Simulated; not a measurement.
# H_i (bond centre, by O) in NbPO5 (P4/nmm), charge +1, part 2 of 2

Aim: the structure, spin and electronic states of H_i (bond centre, by O) in NbPO5 (P4/nmm) with charge +1. The model is a cell of 56 host atoms with 1 H put in.

Plane-wave PAW DFT, LDA; relaxation and single points of a defect supercell at fixed charge in a uniform background.

So far: The structure; Relaxing the atoms, LDA.

### Step 2. Relaxing the atoms, LDA (continued)

Level of this step: plane-wave PAW DFT, LDA; relaxation of all atoms of a defect supercell at fixed charge in a uniform background.

The steps of the relaxation (22 of 37):

```tsv
step	energy less that of the first step (eV)	largest force component (eV/Å)
1	0.0000	91.9499
3	-20.1169	8.6076
4	-21.9015	4.4991
6	-23.5333	3.3030
8	-24.6983	1.9257
10	-25.5118	0.9712
11	-25.7615	0.7347
13	-25.8653	0.5753
15	-25.9284	0.1030
16	-25.9348	0.0714
18	-25.9413	0.0742
20	-25.9479	0.1125
22	-25.9587	0.2116
23	-25.9625	0.4512
25	-25.9749	0.2188
27	-25.9868	0.0616
28	-25.9875	0.0297
30	-25.9882	0.0209
32	-25.9882	0.0324
34	-25.9882	0.0319
35	-25.9885	0.0106
37	-25.9885	0.0086
```

Relaxation steps 14, 32, 34 were tried and not accepted.

The atoms that moved most (Å, from the sites as typed, ahead of the random displacement, the mean shift of all atoms taken out):

```tsv
atom	dx	dy	dz	length
H57	1.270	0.750	0.907	1.731
O41	0.346	0.462	-0.055	0.579
O43	-0.219	-0.313	-0.014	0.382
O16	0.163	-0.273	0.017	0.319
O15	-0.164	-0.271	-0.016	0.317
O44	0.161	-0.255	-0.012	0.302
O13	0.050	0.277	0.040	0.285
O54	-0.265	-0.093	-0.019	0.282
```

The largest force component ends at 0.0086 eV/Å, within the tolerance of 0.01 eV/Å. The energy fell by 25.99 eV, counted from the randomly displaced start.

Neighbours of H57 at the end:

```tsv
atom	distance (Å)
O41	1.019
O54	1.645
O19	2.349
P36	2.352
O47	2.388
Nb3	2.453
O50	2.602
O37	2.612
O9	2.654
```

### Step 3. Levels and charges at this geometry

The relaxed structure is kept and the sampling changed to a 2×2×2 shifted mesh. This run also reports how far each state near the gap is spread.

The sampling is now a 2×2×2 shifted mesh.

qp1.point/input.yaml

```yaml
crystal:
  checkpoint: "../qp1.relax_smeared.run"
  host: checkpoint
total_charge: 1
basis:
  ecutwfc: 420
  xc_grid: 2
hamiltonian:
  xc: lda
kpoints:
  mp_grid: { grid: [2, 2, 2], shift: [0.5, 0.5, 0.5] }
scf:
  occupations: { method: fermi_dirac, width: 0.01 }
  max_iter: 100
output:
  forces: true
  eigenvalues: true
  charged_corrections:
    epsilon: [4.22, 4.22, 4.06]
    static_epsilon: [14.19, 14.19, 7.81]
    defect_position: [0.25, 0.25, 0.494039]
  eigenstates: { localisation: true }
  populations: true
  band_densities: [{ bands: [v1, v1] }, { bands: [c1, c1] }]
  write_density: true
  write_potential: true
  volumetric_format: npy
  elf: true
checkpoint:
  write: "../qp1.point.run"
  compress: false
  write_wavefunctions: false
  write_every: 100000
```

Command:

```bash
> dft run input.yaml --threads 4 --pin off --max-ram 7536MiB --backend cpu --events-out ev --progress --plain --runs-dir out
```

Numbers of over 12 decimals in the logs are rounded to 6 here.

The log of the run:

```text
[...]
crystal.checkpoint: the structure is that of <dir>, a `relax` run, at its step 37: its result, under lda at a charge of 1 e; 57 atoms read, 0 with a starting moment; no density is read with it (checkpoint.read); crystal.structure_sha256 for this input is
[...]
Crystal: 57 atoms, lattice volume = 653.895 Å³
Basis set: ecut = 420 eV, 12751 PW (Γ), exchange–correlation on 128×128×108 points (8 copies of the dense FFT grid, shifted against one another)
Bands: 249, of which v1, the nominal top of the filled ones, is band 192 counted from 1 (191 counted from 0)
Symmetry: 1 space group operations
[...]
k-points: 4 of 8 (time reversal used)
[...]
SCF iter   1: F=—  HF=-63623.450736 eV  |F-HF|=—  |Δ(HF+E_count)|=         —  Δρ=1.36e-2  dr2=1.19e0  ethr=1.77e-3  ⟨swp⟩=6.0  Hψ=4360  notcnv=0  defer=128
[...]
SCF iter  11: F=-63623.183502 eV  HF=-63623.183502 eV  |F-HF|=5.66e-8  |Δ(HF+E_count)|=   2.33e-8  Δρ=3.33e-6  dr2=7.46e-8  ethr=2.60e-11  ⟨swp⟩=20.2  Hψ=8590  notcnv=0
SCF 1 converged in 11 iterations: F = -63623.183502 eV  dr2 = 7.46e-8
[...]
SCF converged after 11 iterations
Free energy (F): -63623.183502 eV
[...]
Internal energy: -63623.183502 eV  (E = F + TS)
E sigma→0 (E₀):  -63623.183502 eV
Fermi energy:    7.356789 eV
[...]
--- Forces (eV/Å), atoms counted from 1 ---
  atom   1  Nb    -0.80692411    -0.36895818     0.23805746
  atom   2  Nb     0.02860152    -0.92497744     0.15918578
  atom   3  Nb     0.56641799     0.39930758    -0.15470041
  [... 5 atoms left out ...]
  atom   9  O      0.01238735    -0.08520707     0.02567105
  [... 1 atom left out ...]
  atom  11  O      0.02301332     0.02907065     0.01672172
  [... 1 atom left out ...]
  atom  13  O     -0.53653366    -0.39192316    -0.03324099
  [... 3 atoms left out ...]
  atom  17  O      0.01745521    -0.01319012     0.03653194
  [... 1 atom left out ...]
  atom  19  O     -0.12206493     0.04438905     0.04541603
  [... 11 atoms left out ...]
  atom  31  Nb     0.47395272     0.33766523     0.02382597
  [... 9 atoms left out ...]
  atom  41  O     -0.44945970    -0.35006202     0.21025739
  [... 12 atoms left out ...]
  atom  54  O      0.08795992     0.14277173     0.01477597
  [... 2 atoms left out ...]
  atom  57  H      0.01904871     0.02736072    -0.05832219
  max |Σ_I F_I| component: 1.80e-4 eV/Å
[...]
F Makov-Payne    = n/a  (the rows are of the electrons' constant alone; dft place-levels tells what screens the charge)
[...]
--- Band table (eV) ---
[...]
[... further k-points left out ...]
--- Löwdin populations: 57 sites ---
  site symbol       q [e]
     0     Nb     11.4462
     1     Nb     11.4447
     2     Nb     11.3892
  [... 5 atoms left out ...]
     8      O      6.6675
  [... 1 atom left out ...]
    10      O      6.6395
  [... 1 atom left out ...]
    12      O      6.4741
  [... 3 atoms left out ...]
    16      O      6.6286
  [... 1 atom left out ...]
    18      O      6.6739
  [... 11 atoms left out ...]
    30     Nb     11.4227
  [... 9 atoms left out ...]
    40      O      6.6057
  [... 12 atoms left out ...]
    53      O      6.7054
  [... 2 atoms left out ...]
    56      H      0.6225
  spilling = 0.010781 (of n_electrons = 384.000000)
--- Band densities, each state counted as filled ---
  window                                       electrons  max residual (eV)  cut levels
  bands: [v1, v1]                               2.000000             3.4e-9           0
  bands: [c1, c1]                               2.000000             1.5e-4           0
```

It took 43 s on 4 threads of Intel Xeon Platinum 8259CL at 2.50GHz (Skylake/Cascade Lake), shared host; peak memory 3.1 GiB; 2.7 min of CPU time.

In the SCF lines HF is the Harris–Foulkes energy and dr2 the Hartree energy of the density residual, in eV; the loop may stop once dr2 is under the threshold and the program's other checks hold. Hψ counts applications of the Hamiltonian.

Under LDA at a 2×2×2 shifted mesh the largest force component on this structure is 0.97 eV/Å, so it isn't at rest in these settings.

From eigenstates.tsv, first k-point; energies on the run's zero. The participation number counts the atoms that a state is spread over, of 57; bands count from 0.

```tsv
spin	band	energy (eV)	occupation	participation	largest share on	share
both	186	5.498	2.00	27.1	O26	0.07
both	187	5.584	2.00	30.1	O48	0.08
both	188	5.601	2.00	26.3	O40	0.07
both	189	5.643	2.00	30.4	O26	0.08
both	190	5.658	2.00	27.2	O26	0.08
both	191	5.776	2.00	22.2	O21	0.08
both	192	8.966	0.00	4.4	Nb3	0.44
both	193	8.985	0.00	4.8	Nb3	0.41
both	194	9.249	0.00	8.4	Nb31	0.24
both	195	9.303	0.00	8.8	Nb31	0.23
both	196	9.351	0.00	10.2	Nb30	0.25
```

Under LDA at the first k-point of a 2×2×2 shifted mesh, the highest filled state is spread over 22 of 57 atoms, and the lowest empty one, 3.19 eV above it, is spread over 4 of 57 atoms.

Löwdin populations of the atoms near the centre, and their excess over far atoms of the same element, which can also hold differences between inequivalent host sites (the log counts sites from 0):

```tsv
atom	distance from the centre (Å)	electrons	excess
O41	0.98	6.606	-0.017
Nb3	1.01	11.389	-0.056
H57	1.73	0.622	-
O11	2.24	6.639	0.017
O19	2.25	6.674	0.052
O17	2.25	6.629	0.006
O9	2.25	6.668	0.045
O13	3.02	6.474	-0.148
```

Smooth density of the highest filled band in the ac plane at fractional y = 0.250, through the centre, with atoms of Nb and O and H within 0.45 Å of it.

Ten steps, logarithmic in the rise over the least value, from '_' (0.00 Å⁻³) to '@' (0.11 Å⁻³), each cell a mean:
```
______________________________::==**==++==::______
____________________________..==##@@@@%%**==..____
________..__________________..==##@@@@@@##==..____
______________________________::++****##++--..____
________________________________::::..--::..______
__________________________________________________
__________________________....______..____________
______________....__________..____....::::________
____________..::--..________________..::::..______
______________....________________..__....________
______________________________..::::..::::..______
______________________________::==++==++==::______
____________________________..--**@@@@%%**--..____
____________________________..--**@@@@@@**--..____
______________________________::==**++++==::______
________________________________..::__....________
__________________________________________________
__________________________________________________
__________::----::________________......::________
________..::----::________________....::::________
__________........____________________....________
______________________________..::::........______
```
Columns run along a (9.1 Å), rows up along c (8.0 Å). Atoms in or near the plane, at fractional coordinates: Nb at (0.75, 0.11), Nb at (0.24, 0.37), O at (0.26, 0.11), O at (0.73, 0.39), Nb at (0.75, 0.61), Nb at (0.25, 0.89), O at (0.30, 0.60), O at (0.73, 0.89), H at (0.41, 0.61).

Smooth density of the lowest empty band in the ac plane at fractional y = 0.250, through the centre, with atoms of Nb and O and H within 0.45 Å of it.

Values in Å⁻³, 12 rows by 16 columns, each cell a mean:
```
0.00 0.00 0.04 0.11 0.06 0.04 0.00 0.00 0.00 0.00 0.00 0.00 0.00 0.00 0.00 0.00
0.00 0.00 0.02 0.07 0.09 0.05 0.00 0.00 0.00 0.00 0.00 0.00 0.00 0.00 0.00 0.00
0.00 0.00 0.01 0.02 0.07 0.05 0.01 0.00 0.00 0.00 0.00 0.00 0.00 0.00 0.00 0.00
0.00 0.00 0.00 0.01 0.03 0.02 0.00 0.00 0.00 0.00 0.00 0.00 0.00 0.00 0.00 0.00
0.00 0.00 0.00 0.01 0.04 0.03 0.01 0.00 0.00 0.00 0.01 0.01 0.01 0.01 0.00 0.00
0.00 0.01 0.05 0.05 0.01 0.02 0.00 0.00 0.00 0.00 0.00 0.00 0.00 0.00 0.00 0.00
0.00 0.03 0.22 0.31 0.18 0.11 0.01 0.00 0.00 0.00 0.00 0.00 0.00 0.00 0.00 0.00
0.00 0.01 0.07 0.23 0.31 0.14 0.01 0.00 0.00 0.00 0.00 0.00 0.00 0.00 0.00 0.00
0.00 0.01 0.09 0.15 0.30 0.24 0.03 0.00 0.00 0.00 0.00 0.00 0.00 0.00 0.00 0.00
0.00 0.00 0.02 0.03 0.02 0.02 0.01 0.00 0.00 0.00 0.00 0.00 0.00 0.00 0.00 0.00
0.00 0.00 0.00 0.02 0.02 0.00 0.00 0.00 0.00 0.00 0.01 0.01 0.01 0.01 0.00 0.00
0.00 0.00 0.02 0.04 0.01 0.01 0.00 0.00 0.00 0.00 0.00 0.00 0.00 0.01 0.00 0.00
```
Columns run along a (9.1 Å), rows up along c (8.0 Å). Atoms in or near the plane, at fractional coordinates: Nb at (0.75, 0.11), Nb at (0.24, 0.37), O at (0.26, 0.11), O at (0.73, 0.39), Nb at (0.75, 0.61), Nb at (0.25, 0.89), O at (0.30, 0.60), O at (0.73, 0.89), H at (0.41, 0.61).

ELF in the ac plane at fractional y = 0.250, through the centre, with atoms of Nb and O and H within 0.45 Å of it. It is the smooth field of the valence electrons, not physical close to the nuclei.

Ten even steps from '_' (0.01) to '@' (0.82), each cell a mean:
```
________==######--____________--**%%%%##++--______
______..##%%++%%##..__________++@@@@##@@@@**..____
__......##%%--%%##......______++@@@@**%%@@++..____
__......++@@@@%%++......______--%%@@@@@@%%--______
____..__..++##==..______________--**##++--..______
__________..::--::..______________..::::..________
________..==%%@@%%++::____........**@@@@**......__
________::%%@@%%%%@@##--__......--%%####%%--....__
________--%%@@++##@@@@==__....__==@@++++@@==....__
________::**@@%%%%%%##--________--####%%%%::______
__________::++####++::__________::--====--..______
________::****==::..__________--##%%%%##**--______
__......##@@##%%==__________..++@@@@##@@@@**..____
__....::%%##--%%**....________++@@@@**@@@@++..____
__......##%%**%%++....________--%%@@@@@@##--______
____....--##%%**::______________--****++--________
________..::----::________________..::::..________
______..==%%@@@@##--____________..++@@@@++......__
______--%%@@##%%@@**..______....--%%####%%--....__
______==%%@@++##@@##::______..__==@@==++@@==__..__
______--##@@%%@@@@**..__________--%%##%%%%::______
______..::--======::____________::--++++--..______
```
Columns run along a (9.1 Å), rows up along c (8.0 Å). Atoms in or near the plane, at fractional coordinates: Nb at (0.75, 0.11), Nb at (0.24, 0.37), O at (0.26, 0.11), O at (0.73, 0.39), Nb at (0.75, 0.61), Nb at (0.25, 0.89), O at (0.30, 0.60), O at (0.73, 0.89), H at (0.41, 0.61).

### Step 4. Summary of results

| Property | Result |
| --- | --- |
| charge | +1 |
| total moment | none, the run has no spin polarisation |
| energy gained in the first finished relaxation of this state as set up | 25.99 eV, from the start as set up |
| largest displacement from the places given at the start | 1.73 Å |
| neighbours of H57 | O 1.02, O 1.64, O 2.35, P 2.35, O 2.39, Nb 2.45 Å |
| highest filled state at the first k-point | spread over 22 of 57 atoms |
| lowest empty state at the first k-point | 3.19 eV above it, spread over 4 of 57 atoms |

At charge +1 the cell relaxes by 25.99 eV from its start (a figure that depends in part on that start) in its first finished relaxation; after the last one (LDA) atoms stand up to 1.73 Å from the places given at the start; at the first k-point the highest filled state is spread over 22 of 57 atoms and the lowest empty one lies 3.19 eV above it. The energy fell by 25.989 eV from the randomly displaced start; against the sites as typed, H57 ends farthest off, by 1.73 Å, once the mean shift is taken out. H57 ends 1.73 Å from where it was put, so the defect's name tells the start alone. What this leaves open: the images are only 8.0 Å apart; LDA makes the gap too small and tends to spread out bound carriers; force components of up to 0.97 eV/Å remain in a run at the final settings.

[Logs are printed without paths, hosts, clocks, repeated set-up lines and the standing remarks that a program may print on its own settings, such as how far it seeks lower states.]

[Hosts, paths, dates, database ids (printed as entryN), source tags and the programs' standing remarks are cut or masked in the printed files.]

[A defect's name tells the site on which it was built; relaxed atoms can leave that site.]

[For some hosts the program warned that the k-mesh of the response run may be too coarse for force constants and the static dielectric constant; such warnings are not shown here.]
